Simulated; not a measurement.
**Charge state −3 of N_i (6-fold void) in AlN (P6_3mc)**

Aim: the structure, spin and electronic states of N_i (6-fold void) in AlN (P6_3mc) with charge −3. The model is a cell of 72 host atoms with 1 N put in.

Program: an electronic-structure code. Level of theory: plane-wave PAW DFT, r2SCAN; relaxation and single points of a defect supercell at fixed charge in a uniform background. Results are calculated unless marked as measured.

## 1. Starting point

The cell holds 73 atoms: 36 Al and 37 N. Its edges and angles: a = 9.320 Å, b = 9.320 Å, c = 9.956 Å, α = 90.0°, β = 90.0°, γ = 120.0°. It derives from AlN (space group P6_3mc). Nearest the centre at fractional (0.768, 0.717, 0.095): N73 at 0.00 Å, N71 at 1.82 Å, Al65 at 1.82 Å, Al62 at 1.82 Å, N60 at 1.82 Å, Al70 at 1.82 Å, N68 at 1.82 Å, N39 at 2.78 Å. The cell carries charge −3.

Structure file:

```xyz
73
Lattice="9.3196 0.0000 0.0000 -4.6598 8.0710 0.0000 0.0000 0.0000 9.9565" Properties=species:S:1:pos:R:3 pbc="T T T"
Al    1.5533    0.8968    2.4852
Al    0.0000    1.7936    4.9743
N     1.5533    0.8968    4.3848
N     0.0000    1.7936    1.8957
Al    1.5533    0.8968    7.4634
Al    0.0000    1.7936    9.9525
N     1.5533    0.8968    9.3631
N     0.0000    1.7936    6.8739
Al    0.0000    3.5871    2.4852
Al   -1.5533    4.4839    4.9743
N     0.0000    3.5871    4.3848
N    -1.5533    4.4839    1.8957
Al    0.0000    3.5871    7.4634
Al   -1.5533    4.4839    9.9525
N     0.0000    3.5871    9.3631
N    -1.5533    4.4839    6.8739
Al   -1.5533    6.2774    2.4852
Al   -3.1065    7.1742    4.9743
N    -1.5533    6.2774    4.3848
N    -3.1065    7.1742    1.8957
Al   -1.5533    6.2774    7.4634
Al   -3.1065    7.1742    9.9525
N    -1.5533    6.2774    9.3631
N    -3.1065    7.1742    6.8739
Al    4.6598    0.8968    2.4852
Al    3.1065    1.7936    4.9743
N     4.6598    0.8968    4.3848
N     3.1065    1.7936    1.8957
Al    4.6598    0.8968    7.4634
Al    3.1065    1.7936    9.9525
N     4.6598    0.8968    9.3631
N     3.1065    1.7936    6.8739
Al    3.1065    3.5871    2.4852
Al    1.5533    4.4839    4.9743
N     3.1065    3.5871    4.3848
N     1.5533    4.4839    1.8957
Al    3.1065    3.5871    7.4634
Al    1.5533    4.4839    9.9525
N     3.1065    3.5871    9.3631
N     1.5533    4.4839    6.8739
Al    1.5533    6.2774    2.4852
Al    0.0000    7.1742    4.9743
N     1.5533    6.2774    4.3848
N     0.0000    7.1742    1.8957
Al    1.5533    6.2774    7.4634
Al    0.0000    7.1742    9.9525
N     1.5533    6.2774    9.3631
N     0.0000    7.1742    6.8739
Al    7.7663    0.8968    2.4852
Al    6.2130    1.7936    4.9743
N     7.7663    0.8968    4.3848
N     6.2130    1.7936    1.8957
Al    7.7663    0.8968    7.4634
Al    6.2130    1.7936    9.9525
N     7.7663    0.8968    9.3631
N     6.2130    1.7936    6.8739
Al    6.2130    3.5871    2.4852
Al    4.6598    4.4839    4.9743
N     6.2130    3.5871    4.3848
N     4.6598    4.4839    1.8957
Al    6.2130    3.5871    7.4634
Al    4.6598    4.4839    9.9525
N     6.2130    3.5871    9.3631
N     4.6598    4.4839    6.8739
Al    4.6598    6.2774    2.4852
Al    3.1065    7.1742    4.9743
N     4.6598    6.2774    4.3848
N     3.1065    7.1742    1.8957
Al    4.6598    6.2774    7.4634
Al    3.1065    7.1742    9.9525
N     4.6598    6.2774    9.3631
N     3.1065    7.1742    6.8739
N     3.8169    5.7908    0.9459
```

The host's dielectric constants go in as inputs: (4.49, 4.49, 4.72) for the electrons alone, (8.15, 8.15, 9.65) with the ions, computed on the host (DFPT, PBEsol, on the r2SCAN cell), and a cell off the functional's own equilibrium shifts the ionic part.

The cell's shortest repeat is 9.3 Å.

The run is spin-polarised, with the moment locked to 2 μB.

## 2. Relaxation, r2SCAN

Random displacements of about 0.05 Å break the site symmetry at the start, so that the relaxation can reach a distorted minimum if there is one. Forces are taken at one point at (¼, ¼, ¼). The cell holds 3 electrons more than the neutral one, with a uniform background that keeps it neutral on the whole. The moment is locked at 2 μB to get this spin state; other moments, where tried, are runs of their own.

File qm3_M2.relax/input.yaml:

```yaml
crystal:
  lattice:
    - [3.10652185, 3.0e-08, 0.0]
    - [-1.55326095, 2.69032682, 0.0]
    - [0.0, 0.0, 4.97823886]
  atoms:
    - { symbol: Al, position: [0.66666667, 0.33333333, 0.49920333] }
    - { symbol: Al, position: [0.33333333, 0.66666667, 0.99920333] }
    - { symbol: "N", position: [0.66666667, 0.33333333, 0.88079667] }
    - { symbol: "N", position: [0.33333333, 0.66666667, 0.38079667] }
  supercell: [3, 3, 2]
  defects:
    - { interstitial: { symbol: "N", position: [0.768304, 0.717485, 0.095] } }
total_charge: -3
basis:
  ecutwfc: 500
  xc_grid: 2
hamiltonian:
  xc: r2scan
  pseudopotentials: { kind: paw, paw: { folder: soft_1 } }
kpoints:
  mp_grid: { grid: [1, 1, 1], shift: [0.25, 0.25, 0.25] }
magnetization:
  spin_polarized: true
  initial_magnetization: 2
  spin_locking: { lock_magnetization: hard }
scf:
  occupations: { method: fixed }
  max_iter: 80
output:
  forces: true
  charged_corrections: { epsilon: [4.49, 4.49, 4.72], static_epsilon: [8.15, 8.15, 9.65] }
relax:
  f_tol: 0.02
  max_steps: 80
  random_displacement: { amplitude: 0.05, seed: 4078 }
checkpoint:
  write: "../qm3_M2.relax.run"
  compress: false
  write_wavefunctions: true
  write_every: 100000
```

Started as:

```
> dft run input.yaml --threads 4 --pin off --max-ram 15073MiB --backend cpu --events-out ev --progress --plain --runs-dir out
```

Numbers of over 12 decimals in the logs are rounded to 6 here.

The log of the run:

```text
[... repeated set-up lines and file paths are left out, and long positions are rounded to six places ...]
Warning: This run holds its total moment fixed (magnetization.spin_locking.lock_magnetization: hard) and mixes its density by anderson or broyden (scf.mixing.algorithm, typed or taken by auto). [...]
Engine: dft, aarch64-unknown-linux-gnu
Pseudopotentials: kind: paw
Pseudopotential: Al, paw, valence charge 3, recommended cutoff 500 eV (meta_gga), soft_1/Al.paw
Pseudopotential: N, paw, valence charge 5, recommended cutoff 500 eV (meta_gga), soft_1/N.paw
Functional definition: r2SCAN
  parameter k0 = 0.174
  parameter k1 = 0.065
  parameter a1 = 4.9479
  exchange = r2scan_x(k0 = k0, k1 = k1, a1 = a1)
  correlation = r2scan_c
Crystal: 73 atoms, lattice volume = 748.907 Å³
Basis set: ecut = 500 eV, 18913 PW (Γ), exchange–correlation on 144×144×150 points (8 copies of the dense FFT grid, shifted against one another)
Bands: 222, of which v1, the nominal top of the filled ones, is band 148 counted from 1 (147 counted from 0)
Symmetry: 1 space group operations
k-points: 1
Non-local potential: Al, projectors of the file, l = 0: 2, l = 1: 2, l = 2: 1
Non-local potential: N, projectors of the file, l = 0: 2, l = 1: 2, l = 2: 1
PAW form: soft (Blöchl's): semilocal exchange-correlation on the pseudo side does not see the compensation charge
PAW frozen core: Al, regenerated for the run's functional (the file was generated under x = pbe(κ = 0.804, μ = 0.219515), c = pbe(β = 0.066725))
PAW frozen core: N, regenerated for the run's functional (the file was generated under x = pbe(κ = 0.804, μ = 0.219515), c = pbe(β = 0.066725))
PAW one-centre angular grid: Al, 302 points (default); XC on 160 Gauss nodes
PAW one-centre angular grid: N, 302 points (default); XC on 160 Gauss nodes
Initial density: superposition of atomic densities (chi_scale 0.1, normalization cell, long waves kept (reshape's long-wave potential 0.19 eV rms))
Starting moments: Σ|m| = 2 μB on 73 of 73 sites
Initial wavefunctions: pseudopotential atomic-orbital guess
Functional: x = r2scan, c = r2scan; τ floored in thin density (d = 2e-4 eV/Å³)
SCF iter   1: F=—  HF=-33792.823446 eV  |F-HF|=—  |Δ(HF+E_count)|=         —  Δρ=6.40e-2 (↑6.40e-2 ↓6.30e-2)  dr2=1.49e2  dr2_τ=4.76e0  dr2_m=3.29e-1  M=2.000 μB ∫|m|=2.001 μB  β_m=1.20  ethr=3.10e-3  ⟨swp⟩=4.0  Hψ=1394  notcnv=0  defer=138
preconditioner: auto → Resta (q_TF=auto, 2.337 Å⁻¹)  ε∞=3.4  [insulator: Δε(μ)=0.229 eV  Ē_g=15.181 eV  n_scr=162 (ndim 8)  ℏωp=23.3 eV  f_vac=0.000  ε∞_Penn≈3.4]
spin=Collinear: Resta preconditioning applied to the charge; magnetization (m = ρ↑ − ρ↓) channel mixes plain (no charge-response kernel on spin).
SCF iter   2: F=—  HF=-33765.695354 eV  |F-HF|=—  |Δ(HF+E_count)|=    2.71e1  Δρ=3.33e-2 (↑3.33e-2 ↓3.32e-2)  dr2=4.01e1  dr2_τ=3.43e-1  dr2_m=1.35e-2  M=2.000 μB ∫|m|=2.105 μB  β_m=1.20  ethr=3.10e-3  ⟨swp⟩=3.0  Hψ=773  notcnv=0  defer=143  κ⁻¹=1.0e0(r=1)
SCF iter   3: F=—  HF=-33762.732321 eV  |F-HF|=—  |Δ(HF+E_count)|=    2.96e0  Δρ=1.77e-2 (↑1.77e-2 ↓1.77e-2)  dr2=6.34e0  dr2_τ=5.97e-2  dr2_m=3.86e-2  M=2.000 μB ∫|m|=2.234 μB  β_m=1.20  ethr=3.10e-3  ⟨swp⟩=2.5  Hψ=700  notcnv=0  defer=139  κ⁻¹=6.5e-2(r=2)
SCF iter   4: F=—  HF=-33763.366937 eV  |F-HF|=—  |Δ(HF+E_count)|=   6.35e-1  Δρ=1.22e-2 (↑1.22e-2 ↓1.22e-2)  dr2=2.74e0  dr2_τ=3.83e-2  dr2_m=7.48e-3  M=2.000 μB ∫|m|=2.320 μB  β_m=1.20  ethr=2.14e-3  ⟨swp⟩=2.5  Hψ=512  notcnv=0  defer=140  κ⁻¹=2.5e-2(r=3)
SCF iter   5: F=—  HF=-33763.312531 eV  |F-HF|=—  |Δ(HF+E_count)|=   5.44e-2  Δρ=7.25e-3 (↑6.95e-3 ↓7.25e-3)  dr2=8.89e-1  dr2_τ=1.50e-1  dr2_m=2.07e-3  M=2.000 μB ∫|m|=2.333 μB  β_m=1.20  ethr=9.26e-4  ⟨swp⟩=2.0  Hψ=395  notcnv=0  defer=141  κ⁻¹=6.7e-3(r=4)
SCF iter   6: F=—  HF=-33763.554961 eV  |F-HF|=—  |Δ(HF+E_count)|=   2.42e-1  Δρ=2.19e-3 (↑2.19e-3 ↓2.09e-3)  dr2=1.01e-1  dr2_τ=1.18e-3  dr2_m=6.70e-3  M=2.000 μB ∫|m|=2.294 μB  β_m=1.20  ethr=3.00e-4  ⟨swp⟩=3.0  Hψ=580  notcnv=0  defer=143  κ⁻¹=2.3e-3(r=5)
SCF iter   7: F=—  HF=-33763.594665 eV  |F-HF|=—  |Δ(HF+E_count)|=   3.97e-2  Δρ=1.93e-3 (↑1.93e-3 ↓1.33e-3)  dr2=1.43e-1  dr2_τ=4.21e-4  dr2_m=3.18e-3  M=2.000 μB ∫|m|=2.280 μB  β_m=1.20  ethr=3.42e-5  ⟨swp⟩=3.0  Hψ=598  notcnv=0  defer=144  κ⁻¹=2.5e-4(r=6)
SCF iter   8: F=—  HF=-33763.593841 eV  |F-HF|=—  |Δ(HF+E_count)|=   8.24e-4  Δρ=1.84e-3 (↑1.84e-3 ↓1.32e-3)  dr2=1.31e-1  dr2_τ=3.98e-4  dr2_m=2.61e-3  M=2.000 μB ∫|m|=2.280 μB  β_m=1.20  ethr=3.42e-5  ⟨swp⟩=1.0  Hψ=308  notcnv=0  defer=141  κ⁻¹=2.6e-6(r=7)
SCF iter   9: F=—  HF=-33763.588684 eV  |F-HF|=—  |Δ(HF+E_count)|=   5.16e-3  Δρ=7.27e-4 (↑7.27e-4 ↓5.87e-4)  dr2=1.38e-2  dr2_τ=8.60e-5  dr2_m=6.04e-4  M=2.000 μB ∫|m|=2.299 μB  β_m=1.20  ethr=3.42e-5  ⟨swp⟩=3.0  Hψ=541  notcnv=0  defer=144  κ⁻¹=1.2e-7(r=8)
SCF iter  10: F=—  HF=-33763.589996 eV  |F-HF|=—  |Δ(HF+E_count)|=   1.31e-3  Δρ=4.58e-4 (↑4.58e-4 ↓3.82e-4)  dr2=4.78e-3  dr2_τ=2.72e-5  dr2_m=1.74e-4  M=2.000 μB ∫|m|=2.304 μB  β_m=1.20  ethr=4.67e-6  ⟨swp⟩=2.5  Hψ=619  notcnv=0  defer=144  κ⁻¹=3.0e-7(r=8)
SCF iter  11: F=—  HF=-33763.590360 eV  |F-HF|=—  |Δ(HF+E_count)|=   3.64e-4  Δρ=1.94e-4 (↑1.94e-4 ↓1.60e-4)  dr2=1.02e-3  dr2_τ=4.78e-6  dr2_m=4.82e-5  M=2.000 μB ∫|m|=2.308 μB  β_m=1.20  ethr=1.62e-6  ⟨swp⟩=2.0  Hψ=708  notcnv=0  defer=144  κ⁻¹=5.1e-6(r=8)
SCF iter  12: F=—  HF=-33763.590565 eV  |F-HF|=—  |Δ(HF+E_count)|=   2.05e-4  Δρ=7.12e-5 (↑7.12e-5 ↓6.07e-5)  dr2=1.38e-4  dr2_τ=7.77e-7  dr2_m=8.36e-6  M=2.000 μB ∫|m|=2.306 μB  β_m=1.20  ethr=3.44e-7  ⟨swp⟩=2.5  Hψ=606  notcnv=0  defer=144  κ⁻¹=8.4e-6(r=8)
SCF iter  13: F=—  HF=-33763.590598 eV  |F-HF|=—  |Δ(HF+E_count)|=   3.30e-5  Δρ=3.54e-5 (↑3.30e-5 ↓3.54e-5)  dr2=2.53e-5  dr2_τ=2.64e-7  dr2_m=1.40e-6  M=2.000 μB ∫|m|=2.305 μB  β_m=1.20  ethr=4.67e-8  ⟨swp⟩=2.5  Hψ=606  notcnv=0  defer=144  κ⁻¹=9.2e-6(r=8)
SCF iter  14: F=-33763.590604 eV  HF=-33763.590604 eV  |F-HF|=3.83e-7  |Δ(HF+E_count)|=   6.46e-6  Δρ=2.31e-5 (↑2.01e-5 ↓2.31e-5)  dr2=7.38e-6  dr2_τ=1.23e-7  dr2_m=1.82e-7  M=2.000 μB ∫|m|=2.305 μB  ethr=3.38e-9  ⟨swp⟩=4.5  Hψ=1053  notcnv=0
SCF 1 converged in 14 iterations: F = -33763.590604 eV  dr2 = 7.38e-6
  greatest PAW one-centre occupation: 0.875 electrons in one spin orbital (limit 2), on the N atom at site 72 (counted from 0), in its partial waves of l = 0
relax step   1: F+E_penalty+E_count = -33763.59060389 eV  Δ(F+E_penalty+E_count) = +0.000e0 eV  max|allowed force component| = 7.287e0 eV/Å  Δτ_max = 0.0000 Å  (14 SCF iters, dr2 threshold 1.00e-5 eV, accepted)
[... the SCF cycles and remarks between the steps are left out from here to the last step ...]
[...]
SCF iter   3: F=—  HF=-33772.845973 eV  |F-HF|=—  |Δ(HF+E_count)|=   1.66e-4  Δρ=1.21e-4 (↑1.21e-4 ↓1.21e-4)  dr2=3.42e-4  dr2_τ=2.00e-6  dr2_m=4.73e-7  M=2.000 μB ∫|m|=2.221 μB  β_m=1.20  ethr=4.02e-7  ⟨swp⟩=2.0  Hψ=530  notcnv=0  defer=138  κ⁻¹=1.1e-1(r=2)
SCF iter   4: F=—  HF=-33772.845928 eV  |F-HF|=—  |Δ(HF+E_count)|=   4.46e-5  Δρ=4.21e-5 (↑4.21e-5 ↓3.47e-5)  dr2=2.30e-5  dr2_τ=2.57e-7  dr2_m=8.15e-7  M=2.000 μB ∫|m|=2.221 μB  β_m=1.20  ethr=1.16e-7  ⟨swp⟩=2.0  Hψ=534  notcnv=0  defer=138  κ⁻¹=4.1e-3(r=3)
SCF iter   5: F=—  HF=-33772.845412 eV  |F-HF|=—  |Δ(HF+E_count)|=   5.17e-4  Δρ=1.79e-5 (↑1.79e-5 ↓1.77e-5)  dr2=4.92e-6  dr2_τ=5.79e-8  dr2_m=9.53e-8  M=2.000 μB ∫|m|=2.221 μB  β_m=1.20  ethr=7.76e-9  ⟨swp⟩=2.0  Hψ=600  notcnv=0  defer=138  κ⁻¹=1.3e-3(r=4)
SCF iter   6: F=—  HF=-33772.845413 eV  |F-HF|=—  |Δ(HF+E_count)|=   1.18e-6  Δρ=9.91e-6 (↑9.91e-6 ↓9.14e-6)  dr2=1.33e-6  dr2_τ=1.75e-8  dr2_m=2.43e-8  M=2.000 μB ∫|m|=2.221 μB  β_m=1.20  ethr=1.66e-9  ⟨swp⟩=2.0  Hψ=529  notcnv=0  defer=138  κ⁻¹=2.7e-4(r=5)
SCF iter   7: F=—  HF=-33772.845413 eV  |F-HF|=—  |Δ(HF+E_count)|=   6.70e-7  Δρ=2.74e-6 (↑2.74e-6 ↓2.57e-6)  dr2=1.08e-7  dr2_τ=1.79e-9  dr2_m=2.43e-9  M=2.000 μB ∫|m|=2.221 μB  β_m=1.20  ethr=4.51e-10  ⟨swp⟩=2.0  Hψ=599  notcnv=0  defer=138  κ⁻¹=3.3e-5(r=6)
SCF iter   8: F=-33772.845413 eV  HF=-33772.845413 eV  |F-HF|=2.04e-8  |Δ(HF+E_count)|=   9.71e-8  Δρ=1.42e-6 (↑1.30e-6 ↓1.42e-6)  dr2=2.37e-8  dr2_τ=3.80e-10  dr2_m=3.43e-10  M=2.000 μB ∫|m|=2.221 μB  ethr=3.38e-11  ⟨swp⟩=3.0  Hψ=1042  notcnv=0
SCF 14 converged in 8 iterations: F = -33772.845413 eV  dr2 = 2.37e-8
relax step  14: F+E_penalty+E_count = -33772.84541349 eV  Δ(F+E_penalty+E_count) = -3.417e-4 eV  max|allowed force component| = 6.566e-3 eV/Å  Δτ_max = 0.0035 Å  (8 SCF iters, accepted)
NSCF: frozen V_eff on 1 k-points
the band table was solved once a step of the walk had ended and its energy, with any forces and stress, was formed, with the checks that follow a solve (2417 applications of the Hamiltonian). They found nothing against the state; [...]
iter 1 solved again at ethr=8.02e-12 eV; its pass at ethr=3.10e-3 eV (dr2=2.37e-8 eV) is discarded
SCF iter   1: F=—  HF=-33772.845413 eV  |F-HF|=—  |Δ(HF+E_count)|=         —  Δρ=1.42e-6 (↑1.30e-6 ↓1.42e-6)  dr2=2.37e-8  dr2_τ=3.80e-10  dr2_m=3.43e-10  M=2.000 μB ∫|m|=2.221 μB  β_m=1.20  ethr=8.02e-12  ⟨swp⟩=1.0  Hψ=1238  notcnv=0
SCF iter   2: F=-33772.845413 eV  HF=-33772.845413 eV  |F-HF|=1.28e-8  |Δ(HF+E_count)|=   1.04e-8  Δρ=1.04e-6 (↑9.91e-7 ↓1.04e-6)  dr2=1.35e-8  dr2_τ=1.88e-10  dr2_m=3.77e-11  M=2.000 μB ∫|m|=2.221 μB  ethr=8.01e-12  ⟨swp⟩=2.0  Hψ=748  notcnv=0
SCF 15 converged in 2 iterations: F = -33772.845413 eV  dr2 = 1.35e-8
NSCF: frozen V_eff on 1 k-points
the band table was solved once a step of the walk had ended and its energy, with any forces and stress, was formed, with the checks that follow a solve (1590 applications of the Hamiltonian). They found nothing against the state; [...]
SCF converged after 2 iterations
Stability not checked: this state was not tested for a lower state beside it, because the mixer in use, unlike msr1, does not test its closes by its own steps (another_mixer; see scf.mixing.algorithm and scf.lower_state_search)
Magnetization: 2.0000 μB (149.0000 up, 147.0000 down)
Absolute magnetization: 2.2269 μB (∫|ρ↑−ρ↓|, with the PAW one-centre terms)
Spin contamination: 0.0093 ħ² per cell (⟨S²⟩ above its minimum at these occupations)
Per-site moments (μB) at R_I (Å): [(0.00054567, 0.772706), (0.00180294, 0.764253), (0.00603695, 0.778429), [... 70 left out ...]
Free energy (F): -33772.845413 eV
Harris-Foulkes:  -33772.845413 eV  (|F-HF|=1.28e-8)
Internal energy: -33772.845413 eV  (E = F + TS)
E sigma→0 (E₀):  -33772.845413 eV
Fermi energy:    11.119581 (↑ 11.601074, ↓ 8.710083) eV
--- Per-component energies (eV) ---
  E_band       = 473.917539
  E_kinetic    = 5877.644548
  E_local      = -7804.255475  (includes V_loc(G=0)·N_el)
  E_nonlocal   = 1616.596401
  E_hartree    = 2920.644847
  E_xc         = -3561.526290
  E_vxc        = -4378.165684  (∫ρ·V_xc dr)
  E_paw        = -21914.779882  (= ΣΔE_a)
  E_vpaw       = -913.113624  (= ΣTr[D̂ρ^β])
  E_aug_tail   = 0.000354  (compensation charges beyond the density's cutoff)
  E_vtau       = 233.921402  (kinetic-family band-sum trace: ∫τ·v_τ [+ j·A + Jᵃ·Aᵃ] dr)
  E_ewald      = -10903.912126
  E_core_change = -3.257789  (= ΣΔE_core)
  E_smearing   = -0.000000  (= −TS)
  E_closure    = 0.000000  (closes the sum)
  E_deformation_potential = -52.163457  (in the stress; not in F)
  Σ components = -33772.845413   (vs F -33772.845413, Δ=0.00e0)
--- Forces (eV/Å), atoms counted from 1 ---
  atom   1  Al    -0.00071593    -0.00180020     0.00254114
  atom   2  Al     0.00192391    -0.00195112    -0.00022714
  [... 30 atoms left out ...]
  atom  33  Al     0.00098687    -0.00048642     0.00082107
  [... 5 atoms left out ...]
  atom  39  N     -0.00112322    -0.00207329     0.00258349
  [... 7 atoms left out ...]
  atom  47  N      0.00460127    -0.00216437     0.00645252
  [... 12 atoms left out ...]
  atom  60  N     -0.00303879     0.00158251    -0.00247959
  [... 1 atom left out ...]
  atom  62  Al     0.00024765    -0.00008632     0.00064708
  [... 2 atoms left out ...]
  atom  65  Al    -0.00185797     0.00015441    -0.00154580
  [... 2 atoms left out ...]
  atom  68  N     -0.00149660     0.00203838    -0.00145041
  [... 1 atom left out ...]
  atom  70  Al     0.00134828    -0.00285665     0.00231957
  atom  71  N     -0.00456955    -0.00102255     0.00615834
  [... 1 atom left out ...]
  atom  73  N      0.00060437     0.00387817     0.00014653
  max |Σ_I F_I| component: 8.17e-3 eV/Å
--- Charged-cell corrections in eV (Makov–Payne, q = -3.000 e, ε = [8.150, 8.150, 9.650]) ---
  F (periodic)     = -33772.845413  (uncorrected; the corrections below are reported, never added to it)
  E_corr1          = +2.364997  (monopole, q²α_M/2ε̄L, of the cell on which ε is isotropic)
  F Makov-Payne    = -33770.480416  (F + E_corr1; no measured alignment; for a localised charge, not one spread in a band: unchecked)
  no potential alignment in this run, which stands beside a crystal: run the host's input off dft write-host-input, and read the two finished runs by dft place-levels (neither reads a slab, a wire or a sheet, whose cell leaves a vacuum)
--- Band table (eV) ---
  k-point 0 ↑: bands = ["-8.8764", "-8.5974", "-8.5066", "-8.3388", [... 214 left out ...] "18.1898", "18.4763", "18.5714", "18.6395"]
  k-point 0 ↓: bands = ["-8.7947", "-8.4919", "-8.4252", "-8.3056", [... 214 left out ...] "18.2208", "18.5413", "18.6211", "18.6886"]
--- Relaxed structure (14 steps of the walk, 10 accepted, 0 SCFs on fresh bases) ---
  F+E_penalty+E_count = -33772.84541349 eV   max|allowed force component| = 6.566e-3 eV/Å
  atoms:
    - { symbol: Al, position: [0.216970, 0.107064, 0.245817] }
    - { symbol: Al, position: [0.115642, 0.224745, 0.501287] }
    [... 30 atoms left out ...]
    - { symbol: Al, position: [0.556650, 0.442466, 0.252749] }
    [... 5 atoms left out ...]
    - { symbol: N, position: [0.551412, 0.429925, 0.929039] }
    [... 7 atoms left out ...]
    - { symbol: N, position: [0.551468, 0.790117, 0.929073] }
    [... 12 atoms left out ...]
    - { symbol: N, position: [0.778838, 0.532365, 0.212739] }
    [... 1 atom left out ...]
    - { symbol: Al, position: [0.771601, 0.553825, 1.006741] }
    [... 2 atoms left out ...]
    - { symbol: Al, position: [0.864082, 0.765982, 0.233715] }
    [... 2 atoms left out ...]
    - { symbol: N, position: [0.778937, 0.913956, 0.213971] }
    [... 1 atom left out ...]
    - { symbol: Al, position: [0.771930, 0.886008, 1.006329] }
    - { symbol: N, position: [0.901551, 0.784831, 0.923720] }
    [... 1 atom left out ...]
    - { symbol: N, position: [0.699883, 0.684411, 0.077816] }
```

It took 6.8 min on 4 threads of Arm Neoverse V1, shared host; peak memory 2.7 GiB; 27 min of CPU time.

Relaxation path:

```csv
step,energy less that of the first step (eV),largest force component (eV/Å)
1,0.0000,7.2867
2,-5.9590,4.2596
3,-8.6088,1.9453
4,-8.9306,1.0128
5,-9.1720,0.4841
6,-8.9967,0.7406
7,-9.2414,0.1307
8,-9.2487,0.0668
9,-9.1935,0.4460
10,-9.2539,0.0480
11,-9.2445,0.1884
12,-9.2545,0.0327
13,-9.2526,0.0854
14,-9.2548,0.0066
```

Relaxation steps 6, 9, 11, 13 were tried and not accepted.

The atoms that moved most (Å, from the sites as typed, ahead of the random displacement, the mean shift of all atoms taken out):

```csv
atom,dx,dy,dz,length
N73,-0.480,-0.272,-0.170,0.577
N68,-0.102,0.197,0.236,0.324
N60,0.122,-0.192,0.223,0.319
Al38,0.238,0.140,0.057,0.282
Al65,-0.172,-0.100,-0.157,0.254
N71,0.089,0.052,-0.165,0.195
N47,-0.092,0.094,-0.112,0.173
N39,0.033,-0.122,-0.112,0.169
```

The largest force component ends at 0.0066 eV/Å, within the tolerance of 0.02 eV/Å. The energy fell by 9.25 eV, counted from the randomly displaced start.

Neighbours of N73 at the end:

| atom | distance (Å) |
| --- | --- |
| Al70 | 1.796 |
| Al62 | 1.801 |
| Al38 | 1.927 |
| Al65 | 2.041 |
| N71 | 2.237 |
| N68 | 2.320 |
| N60 | 2.323 |
| N36 | 2.410 |

(Part 1 of 3 ends here.)

[Logs are printed without paths, hosts, clocks, repeated set-up lines and the standing remarks that a program may print on its own settings, such as how far it seeks lower states.]

[Hosts, paths, dates, database ids (printed as entryN), source tags and the programs' standing remarks are cut or masked in the printed files.]

[A defect's name tells the site on which it was built; relaxed atoms can leave that site.]

[For some hosts the program warned that the k-mesh of the response run may be too coarse for force constants and the static dielectric constant; such warnings are not shown here.]
